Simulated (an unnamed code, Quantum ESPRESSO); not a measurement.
# GaN (Fm-3m): what a setting does to the phonons, part 2 of 4

Which settings are enough for the phonons of GaN (Fm-3m)?

Quantum ESPRESSO 7.5; DFT LDA, scalar-relativistic, plane waves, GBRV ultrasoft pseudopotentials.

So far. Step 5 (Zone-centre response): The acoustic modes at Γ come out as far as 10.1 cm⁻¹ from zero, where they should vanish, a sizeable error of basis and grid. The relaxed cell has a = 4.184 Å (conventional setting).

### 6. Zone-centre analysis

A rigid shift of the crystal must cost nothing, but grids and finite bases break this; the acoustic sum rule is imposed before the matrix is diagonalised again.

dynmat.in

```
 &input
    fildyn='g.dyn',
    asr='simple',
    fileig='dynmat.eig',
 /
```

Run with:

```bash
> dynmat.x -in dynmat.in > dynmat.out
```

What it wrote:

```text
[banner, memory and clock lines left out]
Program DYNMAT v.7.5

     Reading Dynamical Matrix from file g.dyn
     ...Force constants read
     ...epsilon and Z* not read (not found on file)
     A direction for q was not specified:TO-LO splitting will be absent

     Polarizability (A^3 units)
     multiply by 1.000000 for Clausius-Mossotti correction
         0.000000    0.000000    0.000000
         0.000000    0.000000    0.000000
         0.000000    0.000000    0.000000

     IR activities are in (D/A)^2/amu units

# mode   [cm-1]    [THz]      IR
    1     -0.00   -0.0000    0.0000
    2     -0.00   -0.0000    0.0000
    3      0.00    0.0000    0.0000
    4    261.53    7.8406    0.0000
    5    261.53    7.8406    0.0000
    6    261.53    7.8406    0.0000
```

Numbers from this step:

```
highest optical zone-centre mode (no LO-TO term) : 261.5 cm⁻¹
lowest optical zone-centre mode                  : 261.5 cm⁻¹
```

Unit eigenvectors of the mass-weighted matrix after the sum rule; no LO-TO term. The modes at Γ (shares of kinetic energy by element, %):

| mode | frequency (cm⁻¹) | symmetry | Ga % | N % |
| --- | --- | --- | --- | --- |
| 1 | 0.0 | acoustic | 83 | 17 |
| 2 | 0.0 | acoustic | 83 | 17 |
| 3 | 0.0 | acoustic | 83 | 17 |
| 4 | 261.5 | T1u | 17 | 83 |
| 5 | 261.5 | T1u | 17 | 83 |
| 6 | 261.5 | T1u | 17 | 83 |

Displacements in mode 5 (261.5 cm⁻¹), the largest set to 1:
```
Ga1  0.00  0.00 -0.20
N2   0.00  0.00  1.00
```

The rule moves no optical mode by more than 0.2 cm⁻¹.

### 7. Ground state, degauss 0.003 Ry

Smearing blurs the Fermi surface: a wide one hides Kohn anomalies, a narrow one needs more k-points.

scf.in

```
 &control
    calculation='scf',
    prefix='x',
    outdir='./tmp',
    pseudo_dir='./pseudo',
    tprnfor=.true.,
    tstress=.true.,
 /
 &system
    ibrav=0,
    nat=2,
    ntyp=2,
    ecutwfc=45.0,
    ecutrho=270.0,
    occupations='smearing',
    smearing='gaussian',
    degauss=0.003,
 /
 &electrons
    conv_thr=1.0d-12,
    mixing_beta=0.7,
    electron_maxstep=100,
 /
ATOMIC_SPECIES
 Ga     69.7230  Ga.upf
 N      14.0070  N.upf
CELL_PARAMETERS angstrom
    -2.091751626    0.000000000    2.091751626
     0.000000000    2.091751626    2.091751626
    -2.091751626    2.091751626    0.000000000
ATOMIC_POSITIONS crystal
 Ga     0.000000000   0.000000000   0.000000000
 N      0.500000000   0.500000000   0.500000000
K_POINTS automatic
 12 12 12 0 0 0
```

Run with:

```bash
> OMP_NUM_THREADS=1 mpirun -n 4 pw.x -nk 4 -in scf.in > scf.out
```

What it wrote:

```text
[banners, grids, parts of the stress and lines that vanish by symmetry left out]
[banner, memory and clock lines left out]
Program PWSCF v.7.5

[...]
kinetic-energy cutoff     =      45.0000  Ry
     charge density cutoff     =     270.0000  Ry
     scf convergence threshold =      1.0E-12
[...]
Exchange-correlation= SLA  PZ   NOGX NOGC
                           (   1   1   0   0   0   0   0)
[...]
48 Sym. Ops., with inversion, found
[...]
number of k points=    72  Gaussian smearing, width (Ry)=  0.0030
[...]
End of self-consistent calculation
[...]
the Fermi energy is    15.1631 ev
!    total energy              =    -435.15148475 Ry
[...]
convergence has been achieved in  10 iterations
[...]
atom    1 type  1   force =     0.00000000   -0.00000000    0.00000000
     atom    2 type  2   force =    -0.00000000    0.00000000   -0.00000000
     Total force =     0.000000     Total SCF correction =     0.000000
[...]
total   stress  (Ry/bohr**3)                   (kbar)     P=       -1.98
[...]
XML data file, charge density, pseudopotentials, collected wavefunctions
```

### 8. Zone-centre response, degauss 0.003 Ry

It starts from a fresh copy of the ground state of step 7.

ph.in

```
phonons
 &inputph
    prefix='x',
    outdir='./tmp',
    fildyn='s.dyn',
    tr2_ph=1.0d-18,
    alpha_mix(1)=0.4,
    nmix_ph=8,
 /
0.000000000 0.000000000 0.000000000
```

Run with:

```bash
> OMP_NUM_THREADS=1 mpirun -n 4 ph.x -nk 4 -in ph.in > ph.out
```

What it wrote:

```text
[banners, grids, parts of the stress and lines that vanish by symmetry left out]
[banner, memory and clock lines left out]
Program PHONON v.7.5

[...]
Exchange-correlation= PZ
                           (   1   1   0   0   0   0   0)
[...]
kinetic-energy cut-off    =      45.0000  Ry
     charge density cut-off    =     270.0000  Ry
     convergence threshold     =      1.0E-18
[...]
Exchange-correlation= PZ
                           (   1   1   0   0   0   0   0)
[...]
q = (   0.0000000   0.0000000   0.0000000 )
     49 Sym.Ops. (with q -> -q+G )
     G cutoff =  213.7234  (   9305 G-vectors)     FFT grid: ( 30, 30, 30)
     G cutoff =  142.4822  (   5029 G-vectors)  smooth grid: ( 24, 24, 24)
     number of k points=    72  Gaussian smearing, width (Ry)=  0.0030
[...]
Mode symmetry, O_h (m-3m)  point group:
[...]
Representation #   1 modes #   1   2   3
[...]
End of self-consistent calculation
     Convergence has been achieved
     Representation #   2 modes #   4   5   6
[...]
End of self-consistent calculation
     Convergence has been achieved
[...]
q = (    0.000000000   0.000000000   0.000000000 )
[...]
freq (    1) =      -0.302792 [THz] =     -10.100055 [cm-1]
     freq (    2) =      -0.302792 [THz] =     -10.100055 [cm-1]
     freq (    3) =      -0.302792 [THz] =     -10.100055 [cm-1]
     freq (    4) =       7.835103 [THz] =     261.350890 [cm-1]
     freq (    5) =       7.835103 [THz] =     261.350890 [cm-1]
     freq (    6) =       7.835103 [THz] =     261.350890 [cm-1]
[...]
Mode symmetry, O_h (m-3m)  point group:
     freq (   1-   3) =        -10.1  [cm-1]   --> T_1u G_15  G_4- I
     freq (   4-   6) =        261.4  [cm-1]   --> T_1u G_15  G_4- I
```

### 9. Ground state, degauss 0.006 Ry

Changes to scf.in since step 7:

```diff
@@ -16,3 +16,3 @@
     smearing='gaussian',
-    degauss=0.003,
+    degauss=0.006,
  /
```

Run with:

```bash
> OMP_NUM_THREADS=1 mpirun -n 4 pw.x -nk 4 -in scf.in > scf.out
```

What it wrote:

```text
[banners, grids, parts of the stress and lines that vanish by symmetry left out]
[banner, memory and clock lines left out]
Program PWSCF v.7.5

[...]
kinetic-energy cutoff     =      45.0000  Ry
     charge density cutoff     =     270.0000  Ry
     scf convergence threshold =      1.0E-12
[...]
Exchange-correlation= SLA  PZ   NOGX NOGC
                           (   1   1   0   0   0   0   0)
[...]
48 Sym. Ops., with inversion, found
[...]
number of k points=    72  Gaussian smearing, width (Ry)=  0.0060
[...]
End of self-consistent calculation
[...]
the Fermi energy is    15.1708 ev
!    total energy              =    -435.15148475 Ry
[...]
convergence has been achieved in  10 iterations
[...]
atom    1 type  1   force =    -0.00000000   -0.00000000    0.00000000
     atom    2 type  2   force =     0.00000000    0.00000000    0.00000000
     Total force =     0.000000     Total SCF correction =     0.000000
[...]
total   stress  (Ry/bohr**3)                   (kbar)     P=       -1.98
[...]
XML data file, charge density, pseudopotentials, collected wavefunctions
```

### 10. Linear response at Γ, degauss 0.006 Ry

It starts from a fresh copy of the ground state of step 9.

ph.in is that of step 8.

Run with:

```bash
> OMP_NUM_THREADS=1 mpirun -n 4 ph.x -nk 4 -in ph.in > ph.out
```

What it wrote:

```text
[banners, grids, parts of the stress and lines that vanish by symmetry left out]
[banner, memory and clock lines left out]
Program PHONON v.7.5

[...]
Exchange-correlation= PZ
                           (   1   1   0   0   0   0   0)
[...]
kinetic-energy cut-off    =      45.0000  Ry
     charge density cut-off    =     270.0000  Ry
     convergence threshold     =      1.0E-18
[...]
Exchange-correlation= PZ
                           (   1   1   0   0   0   0   0)
[...]
q = (   0.0000000   0.0000000   0.0000000 )
     49 Sym.Ops. (with q -> -q+G )
     G cutoff =  213.7234  (   9305 G-vectors)     FFT grid: ( 30, 30, 30)
     G cutoff =  142.4822  (   5029 G-vectors)  smooth grid: ( 24, 24, 24)
     number of k points=    72  Gaussian smearing, width (Ry)=  0.0060
[...]
Mode symmetry, O_h (m-3m)  point group:
[...]
Representation #   1 modes #   1   2   3
[...]
End of self-consistent calculation
     Convergence has been achieved
     Representation #   2 modes #   4   5   6
[...]
End of self-consistent calculation
     Convergence has been achieved
[...]
q = (    0.000000000   0.000000000   0.000000000 )
[...]
freq (    1) =      -0.302980 [THz] =     -10.106326 [cm-1]
     freq (    2) =      -0.302980 [THz] =     -10.106326 [cm-1]
     freq (    3) =      -0.302980 [THz] =     -10.106326 [cm-1]
     freq (    4) =       7.835087 [THz] =     261.350376 [cm-1]
     freq (    5) =       7.835087 [THz] =     261.350376 [cm-1]
     freq (    6) =       7.835087 [THz] =     261.350376 [cm-1]
[...]
Mode symmetry, O_h (m-3m)  point group:
     freq (   1-   3) =        -10.1  [cm-1]   --> T_1u G_15  G_4- I
     freq (   4-   6) =        261.4  [cm-1]   --> T_1u G_15  G_4- I
```

### 11. Self-consistent run for the response, degauss 0.01 Ry

Changes to scf.in since step 9:

```diff
@@ -16,3 +16,3 @@
     smearing='gaussian',
-    degauss=0.006,
+    degauss=0.01,
  /
```

Run with:

```bash
> OMP_NUM_THREADS=1 mpirun -n 4 pw.x -nk 4 -in scf.in > scf.out
```

What it wrote:

```text
[banners, grids, parts of the stress and lines that vanish by symmetry left out]
[banner, memory and clock lines left out]
Program PWSCF v.7.5

[...]
kinetic-energy cutoff     =      45.0000  Ry
     charge density cutoff     =     270.0000  Ry
     scf convergence threshold =      1.0E-12
[...]
Exchange-correlation= SLA  PZ   NOGX NOGC
                           (   1   1   0   0   0   0   0)
[...]
48 Sym. Ops., with inversion, found
[...]
number of k points=    72  Gaussian smearing, width (Ry)=  0.0100
[...]
End of self-consistent calculation
[...]
the Fermi energy is    15.1878 ev
!    total energy              =    -435.15148480 Ry
[...]
convergence has been achieved in  10 iterations
[...]
atom    1 type  1   force =     0.00000000    0.00000000   -0.00000000
     atom    2 type  2   force =    -0.00000000   -0.00000000    0.00000000
     Total force =     0.000000     Total SCF correction =     0.000000
[...]
total   stress  (Ry/bohr**3)                   (kbar)     P=       -1.98
[...]
XML data file, charge density, pseudopotentials, collected wavefunctions
```

### 12. Zone-centre response, degauss 0.01 Ry

It starts from a fresh copy of the ground state of step 11.

ph.in is that of step 10.

Run with:

```bash
> OMP_NUM_THREADS=1 mpirun -n 4 ph.x -nk 4 -in ph.in > ph.out
```

What it wrote:

```text
[banners, grids, parts of the stress and lines that vanish by symmetry left out]
[banner, memory and clock lines left out]
Program PHONON v.7.5

[...]
Exchange-correlation= PZ
                           (   1   1   0   0   0   0   0)
[...]
kinetic-energy cut-off    =      45.0000  Ry
     charge density cut-off    =     270.0000  Ry
     convergence threshold     =      1.0E-18
[...]
Exchange-correlation= PZ
                           (   1   1   0   0   0   0   0)
[...]
q = (   0.0000000   0.0000000   0.0000000 )
     49 Sym.Ops. (with q -> -q+G )
     G cutoff =  213.7234  (   9305 G-vectors)     FFT grid: ( 30, 30, 30)
     G cutoff =  142.4822  (   5029 G-vectors)  smooth grid: ( 24, 24, 24)
     number of k points=    72  Gaussian smearing, width (Ry)=  0.0100
[...]
Mode symmetry, O_h (m-3m)  point group:
[...]
Representation #   1 modes #   1   2   3
[...]
End of self-consistent calculation
     Convergence has been achieved
     Representation #   2 modes #   4   5   6
[...]
End of self-consistent calculation
     Convergence has been achieved
[...]
q = (    0.000000000   0.000000000   0.000000000 )
[...]
freq (    1) =      -0.303478 [THz] =     -10.122923 [cm-1]
     freq (    2) =      -0.303478 [THz] =     -10.122923 [cm-1]
     freq (    3) =      -0.303478 [THz] =     -10.122923 [cm-1]
     freq (    4) =       7.835119 [THz] =     261.351434 [cm-1]
     freq (    5) =       7.835119 [THz] =     261.351434 [cm-1]
     freq (    6) =       7.835119 [THz] =     261.351434 [cm-1]
[...]
Mode symmetry, O_h (m-3m)  point group:
     freq (   1-   3) =        -10.1  [cm-1]   --> T_1u G_15  G_4- I
     freq (   4-   6) =        261.4  [cm-1]   --> T_1u G_15  G_4- I
```

The highest optical mode lies at 261.4 cm⁻¹, +0.0 from the run before.

### 13. Ground state, degauss 0.02 Ry

Changes to scf.in since step 11:

```diff
@@ -16,3 +16,3 @@
     smearing='gaussian',
-    degauss=0.01,
+    degauss=0.02,
  /
```

Run with:

```bash
> OMP_NUM_THREADS=1 mpirun -n 4 pw.x -nk 4 -in scf.in > scf.out
```

What it wrote:

```text
[banners, grids, parts of the stress and lines that vanish by symmetry left out]
[banner, memory and clock lines left out]
Program PWSCF v.7.5

[...]
kinetic-energy cutoff     =      45.0000  Ry
     charge density cutoff     =     270.0000  Ry
     scf convergence threshold =      1.0E-12
[...]
Exchange-correlation= SLA  PZ   NOGX NOGC
                           (   1   1   0   0   0   0   0)
[...]
48 Sym. Ops., with inversion, found
[...]
number of k points=    72  Gaussian smearing, width (Ry)=  0.0200
[...]
End of self-consistent calculation
[...]
the Fermi energy is    15.2932 ev
!    total energy              =    -435.15149387 Ry
[...]
convergence has been achieved in  12 iterations
[...]
atom    1 type  1   force =    -0.00000000   -0.00000000    0.00000000
     atom    2 type  2   force =     0.00000000    0.00000000    0.00000000
     Total force =     0.000000     Total SCF correction =     0.000000
[...]
total   stress  (Ry/bohr**3)                   (kbar)     P=       -1.59
[...]
XML data file, charge density, pseudopotentials, collected wavefunctions
```

### 14. Zone-centre response, degauss 0.02 Ry

It starts from a fresh copy of the ground state of step 13.

ph.in is that of step 12.

Run with:

```bash
> OMP_NUM_THREADS=1 mpirun -n 4 ph.x -nk 4 -in ph.in > ph.out
```

What it wrote:

```text
[banners, grids, parts of the stress and lines that vanish by symmetry left out]
[banner, memory and clock lines left out]
Program PHONON v.7.5

[...]
Exchange-correlation= PZ
                           (   1   1   0   0   0   0   0)
[...]
kinetic-energy cut-off    =      45.0000  Ry
     charge density cut-off    =     270.0000  Ry
     convergence threshold     =      1.0E-18
[...]
Exchange-correlation= PZ
                           (   1   1   0   0   0   0   0)
[...]
q = (   0.0000000   0.0000000   0.0000000 )
     49 Sym.Ops. (with q -> -q+G )
     G cutoff =  213.7234  (   9305 G-vectors)     FFT grid: ( 30, 30, 30)
     G cutoff =  142.4822  (   5029 G-vectors)  smooth grid: ( 24, 24, 24)
     number of k points=    72  Gaussian smearing, width (Ry)=  0.0200
[...]
Mode symmetry, O_h (m-3m)  point group:
[...]
Representation #   1 modes #   1   2   3
[...]
End of self-consistent calculation
     Convergence has been achieved
     Representation #   2 modes #   4   5   6
[...]
End of self-consistent calculation
     Convergence has been achieved
[...]
q = (    0.000000000   0.000000000   0.000000000 )
[...]
freq (    1) =      -0.310645 [THz] =     -10.361995 [cm-1]
     freq (    2) =      -0.310645 [THz] =     -10.361995 [cm-1]
     freq (    3) =      -0.310645 [THz] =     -10.361995 [cm-1]
     freq (    4) =       7.839748 [THz] =     261.505842 [cm-1]
     freq (    5) =       7.839748 [THz] =     261.505842 [cm-1]
     freq (    6) =       7.839748 [THz] =     261.505842 [cm-1]
[...]
Mode symmetry, O_h (m-3m)  point group:
     freq (   1-   3) =        -10.4  [cm-1]   --> T_1u G_15  G_4- I
     freq (   4-   6) =        261.5  [cm-1]   --> T_1u G_15  G_4- I
```

The highest optical mode lies at 261.5 cm⁻¹, +0.2 from the run before.

### 15. Self-consistent run for the response, degauss 0.04 Ry

Changes to scf.in since step 13:

```diff
@@ -16,3 +16,3 @@
     smearing='gaussian',
-    degauss=0.02,
+    degauss=0.04,
  /
```

Run with:

```bash
> OMP_NUM_THREADS=1 mpirun -n 4 pw.x -nk 4 -in scf.in > scf.out
```

What it wrote:

```text
[banners, grids, parts of the stress and lines that vanish by symmetry left out]
[banner, memory and clock lines left out]
Program PWSCF v.7.5

[...]
kinetic-energy cutoff     =      45.0000  Ry
     charge density cutoff     =     270.0000  Ry
     scf convergence threshold =      1.0E-12
[...]
Exchange-correlation= SLA  PZ   NOGX NOGC
                           (   1   1   0   0   0   0   0)
[...]
48 Sym. Ops., with inversion, found
[...]
number of k points=    72  Gaussian smearing, width (Ry)=  0.0400
[...]
End of self-consistent calculation
[...]
the Fermi energy is    15.5328 ev
!    total energy              =    -435.15162383 Ry
[...]
convergence has been achieved in  12 iterations
[...]
atom    1 type  1   force =    -0.00000000   -0.00000000   -0.00000000
     atom    2 type  2   force =    -0.00000000   -0.00000000    0.00000000
     Total force =     0.000000     Total SCF correction =     0.000000
[...]
total   stress  (Ry/bohr**3)                   (kbar)     P=        0.77
[...]
XML data file, charge density, pseudopotentials, collected wavefunctions
```

### 16. Linear response at Γ, degauss 0.04 Ry

It starts from a fresh copy of the ground state of step 15.

ph.in is that of step 14.

Run with:

```bash
> OMP_NUM_THREADS=1 mpirun -n 4 ph.x -nk 4 -in ph.in > ph.out
```

What it wrote:

```text
[banners, grids, parts of the stress and lines that vanish by symmetry left out]
[banner, memory and clock lines left out]
Program PHONON v.7.5

[...]
Exchange-correlation= PZ
                           (   1   1   0   0   0   0   0)
[...]
kinetic-energy cut-off    =      45.0000  Ry
     charge density cut-off    =     270.0000  Ry
     convergence threshold     =      1.0E-18
[...]
Exchange-correlation= PZ
                           (   1   1   0   0   0   0   0)
[...]
q = (   0.0000000   0.0000000   0.0000000 )
     49 Sym.Ops. (with q -> -q+G )
     G cutoff =  213.7234  (   9305 G-vectors)     FFT grid: ( 30, 30, 30)
     G cutoff =  142.4822  (   5029 G-vectors)  smooth grid: ( 24, 24, 24)
     number of k points=    72  Gaussian smearing, width (Ry)=  0.0400
[...]
Mode symmetry, O_h (m-3m)  point group:
[...]
Representation #   1 modes #   1   2   3
[...]
End of self-consistent calculation
     Convergence has been achieved
     Representation #   2 modes #   4   5   6
[...]
End of self-consistent calculation
     Convergence has been achieved
[...]
q = (    0.000000000   0.000000000   0.000000000 )
[...]
freq (    1) =      -0.308369 [THz] =     -10.286072 [cm-1]
     freq (    2) =      -0.308369 [THz] =     -10.286072 [cm-1]
     freq (    3) =      -0.308369 [THz] =     -10.286072 [cm-1]
     freq (    4) =       7.865058 [THz] =     262.350100 [cm-1]
     freq (    5) =       7.865058 [THz] =     262.350100 [cm-1]
     freq (    6) =       7.865058 [THz] =     262.350100 [cm-1]
[...]
Mode symmetry, O_h (m-3m)  point group:
     freq (   1-   3) =        -10.3  [cm-1]   --> T_1u G_15  G_4- I
     freq (   4-   6) =        262.4  [cm-1]   --> T_1u G_15  G_4- I
```

### 17. Self-consistent run for the response, degauss 0.08 Ry

Changes to scf.in since step 15:

```diff
@@ -16,3 +16,3 @@
     smearing='gaussian',
-    degauss=0.04,
+    degauss=0.08,
  /
```

Run with:

```bash
> OMP_NUM_THREADS=1 mpirun -n 4 pw.x -nk 4 -in scf.in > scf.out
```

What it wrote:

```text
[banners, grids, parts of the stress and lines that vanish by symmetry left out]
[banner, memory and clock lines left out]
Program PWSCF v.7.5

[...]
kinetic-energy cutoff     =      45.0000  Ry
     charge density cutoff     =     270.0000  Ry
     scf convergence threshold =      1.0E-12
[...]
Exchange-correlation= SLA  PZ   NOGX NOGC
                           (   1   1   0   0   0   0   0)
[...]
48 Sym. Ops., with inversion, found
[...]
number of k points=    72  Gaussian smearing, width (Ry)=  0.0800
[...]
End of self-consistent calculation
[...]
the Fermi energy is    15.8937 ev
!    total energy              =    -435.15307006 Ry
[...]
convergence has been achieved in  12 iterations
[...]
atom    1 type  1   force =    -0.00000000   -0.00000000   -0.00000000
     atom    2 type  2   force =     0.00000000    0.00000000    0.00000000
     Total force =     0.000000     Total SCF correction =     0.000000
[...]
total   stress  (Ry/bohr**3)                   (kbar)     P=       13.11
[...]
XML data file, charge density, pseudopotentials, collected wavefunctions
```

[end of part 2 of 4]

[Host names and launcher messages were left out of these logs when they were recorded.]

[Logs are printed without paths, hosts, clocks, repeated set-up lines and the standing remarks that a program may print on its own settings, such as how far it seeks lower states.]

[Hosts, paths, dates, database ids (printed as entryN), source tags and the programs' standing remarks are cut or masked in the printed files.]
